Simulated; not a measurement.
# Optical spectrum of BS4N (model structure), level by level, part 2 of 2

How far do the settings move the optical read-outs of BS4N (model structure)? The cell was made here by substitution or stacking, whether or not such a phase is known. It was built so: All O replaced by S and P replaced by N in the I-4 structure of BPO4.

DFT, PBE, plane-wave PAW, default files, scalar-relativistic, independent-particle optical response without local fields.

So far, electronic dielectric constant ε∞, mean over x, y and z (by symmetry where fewer were run): step 3 (spectrum) 10.5.

## Step 6: Line shape, Methfessel-Paxton

Only the lines' width or shape changes, not the transitions.

This step: DFT, PBE, plane-wave PAW, default files, scalar-relativistic, independent-particle optical response without local fields.

input.yaml reads:

```yaml
crystal:
  lattice:
    - [-2.5807285247, 2.5807285247, 3.7509739248]
    - [2.5807285247, -2.5807285247, 3.7509739248]
    - [2.5807285247, 2.5807285247, -3.7509739248]
  atoms:
    - { symbol: S, position: [0.0615851343, 0.6306324476, 0.9591168123] }
    - { symbol: S, position: [0.897531678, 0.9384148657, 0.5690473133] }
    - { symbol: S, position: [0.6715156353, 0.102468322, 0.0408831877] }
    - { symbol: S, position: [0.3693675524, 0.3284843647, 0.4309526867] }
    - { symbol: "N", position: [0.0, 0.0, 0.0] }
    - { symbol: B, position: [0.75, 0.25, 0.5] }
kpoints:
  mp_grid: { grid: [6, 6, 6] }
scf:
  occupations: { method: gaussian, width: 0.02 }
hamiltonian:
  xc: pbe
  pseudopotentials: { kind: paw }
output:
  optics:
    e_range: [0, 20]
    de: 0.05
    sigma: 0.05
    scheme: methfessel_paxton
    nscf_kmesh: { grid: [8, 8, 8] }
    bands: auto
```

Started as:

```sh
$ dft run input.yaml --threads 2 --pin off --max-ram 5120MiB --backend cpu --events-out ev --progress --plain --runs-dir out
```

Numbers of over 12 decimals in the logs are rounded to 6 here.

Log:

```text
[...]
Crystal: 6 atoms, lattice volume = 99.928 Å³
Basis set: ecut = 420 eV, 1957 PW (Γ)
Bands: 22, of which v1, the nominal top of the filled ones, is band 16 counted from 1 (15 counted from 0)
[...]
k-points: 36 of 216 (time reversal used)
[...]
SCF 1 converged in 9 iterations: F = -4145.703248 eV  dr2 = 8.16e-12
[...]
SCF converged after 9 iterations
Free energy (F): -4145.703248 eV
[...]
Fermi energy:    5.507465 eV
[...]
(head of the table of spectra)
# eps_inf(xx yy zz) = 10.741516 10.741516 9.888330
# eps_inf_bands = all
# eps_inf_summed_bands(xx yy zz) = 10.727794 10.727794 9.873311
# eps_inf_completed(xx yy zz) = 10.741516 10.741516 9.888330
# k_sum = mesh_cells
# eps2_relative_error = 0.0034
# eps_inf_relative_error = 0.0037
# f_sum_n_eff(xx yy zz) = 26.347559 26.347559 26.113148 of n_electrons = 32.000000
# f_sum_n_eff_momentum_only(xx yy zz) = 35.193525 35.193525 34.969990
# n_bands = 77
# n_bands_set_by = photon_energy
# valid_up_to_ev = 33.680011
# evaluated_top_ev = 54.550000
# all_electron_strengths = true
# band_completion = completed
# lanczos_steps = 7
# wanted_up_to_ev = 27.524804
# change_inside_cells = 0.0001 (estimated)
```

Run time: 1.8 min. Hardware: 2 threads of Arm Neoverse V2, shared host; peak memory 1.5 GiB.

Numbers from this step:

```
electronic dielectric constant ε∞, mean over x, y and z (by symmetry where fewer were run)                                                          : 10.46
absorption onset, first axis (α over 10⁴ cm⁻¹, or the direct gap if that lies higher)                                                               : 0.9502 eV
main peak of Im epsilon, first axis                                                                                                                 : 4.294 eV
photocurrent from vertical transitions in a film 500 nm thick on a perfect mirror (two passes), AM1.5G, no front reflection, all carriers collected : 55.13 mA/cm²
least direct gap on the mesh                                                                                                                        : 0.2870 eV
spectra valid up to                                                                                                                                 : 33.68 eV
program's estimate of the k-sum error in Im epsilon                                                                                                 : 0.34 %
electrons in the f-sum                                                                                                                              : 26.35
```

The Im ε, E ∥ x or y has structure finer than the step of the table below, so its rows give means over 0.5 eV, whole bins alone (the curve runs from 0 to 20 eV). Peaks (eV: height): base run 2.25: 7.52, 3.55: 11.7, 4.30: 13.2, 6.35: 9.25, 7.70: 7.45, 9.80: 6.61; line shape, Methfessel-Paxton 2.20: 7.86, 3.00: 11.7, 3.55: 13.0, 4.30: 14.2, 6.35: 9.77, 7.65: 7.61, 9.80: 6.74.

The runs together, line E ∥ x or y. Im ε, E ∥ x or y against photon energy; means over each step:

```csv
photon energy (eV),base run,"line shape, Methfessel-Paxton"
0.5,0.611,0.637
1.0,0.778,0.770
1.5,2.36,2.30
2.0,5.50,5.59
2.5,5.93,5.93
3.0,7.73,7.64
3.5,10.2,10.4
4.0,9.63,9.49
4.5,9.44,9.47
5.0,5.40,5.41
5.5,5.17,5.18
6.0,7.43,7.42
6.5,8.24,8.31
7.0,5.62,5.57
7.5,6.52,6.54
8.0,6.29,6.29
8.5,5.13,5.10
9.0,5.28,5.28
9.5,5.89,5.89
10.0,5.62,5.66
10.5,3.63,3.61
11.0,3.14,3.14
11.5,3.08,3.11
12.0,2.80,2.79
12.5,2.41,2.39
13.0,2.19,2.21
13.5,1.69,1.68
14.0,1.47,1.48
14.5,1.28,1.28
15.0,1.11,1.12
15.5,0.956,0.956
16.0,0.792,0.790
16.5,0.757,0.757
17.0,0.670,0.672
17.5,0.581,0.581
18.0,0.497,0.497
18.5,0.417,0.418
19.0,0.373,0.371
19.5,0.343,0.343
```

ε∞ stays at 10.5, the least direct gap stays at 0.287 eV, the onset stays at 0.950 eV and the main peak goes from 4.28 to 4.29 eV, at about the same cost.

## Step 7: Cost and result

Times are for 2 threads of Arm Neoverse V2, shared host. The runs compared:

```csv
no.,run,least direct gap on the mesh (eV),"electronic dielectric constant ε∞, mean over x, y and z (by symmetry where fewer were run)","absorption onset, first axis (α over 10⁴ cm⁻¹, or the direct gap if that lies higher) (eV)","main peak of Im epsilon, first axis (eV)",time,memory (GiB)
1,spectrum,0.2870,10.48,0.9500,4.276,1.8 min,1.5
2,"coarser mesh, 6×6×6",0.2870,10.48,0.9508,4.276,1.8 min,1.0
3,functional RPBE,0.3378,10.05,0.9936,4.315,1.8 min,1.5
4,"line shape, Methfessel-Paxton",0.2870,10.46,0.9502,4.294,1.8 min,1.5
```

## Step 8: Summary of results

| Item | Value |
| --- | --- |
| electronic dielectric constant ε∞, mean over x, y and z (by symmetry where fewer were run) (independent particles) | 10.5 |
| absorption onset, first axis (α over 10⁴ cm⁻¹, or the direct gap if that lies higher) | 0.950 eV |
| main peak of Im epsilon, first axis | 4.28 eV |
| photocurrent from vertical transitions in a film 500 nm thick on a perfect mirror (two passes), AM1.5G, no front reflection, all carriers collected | 55.1 mA/cm² |

In words: ε∞ moves most in “functional RPBE” (-4 %). It changes by under 1 % in “line shape, Methfessel-Paxton” and “coarser mesh, 6×6×6”. The absorption coefficient passes 10⁴ cm⁻¹ only at 0.95 eV, 0.66 eV above the least direct gap: the lowest transitions are weak or forbidden for this polarisation, or few states take part. Across the runs of step 7 the least direct gap on the mesh runs from 0.287 eV (spectrum) to 0.338 eV (functional RPBE). Excitons and phonon-assisted transitions are missing, and so are local fields; PBE gaps are as a rule too small, which pulls the onset down and ε∞ up. In the base run ε includes the program's bounded estimate of what the bands above those summed add.

[Logs are printed without paths, hosts, clocks, repeated set-up lines and the standing remarks that a program may print on its own settings, such as how far it seeks lower states.]

[Hosts, paths, dates, database ids (printed as entryN), source tags and the programs' standing remarks are cut or masked in the printed files.]
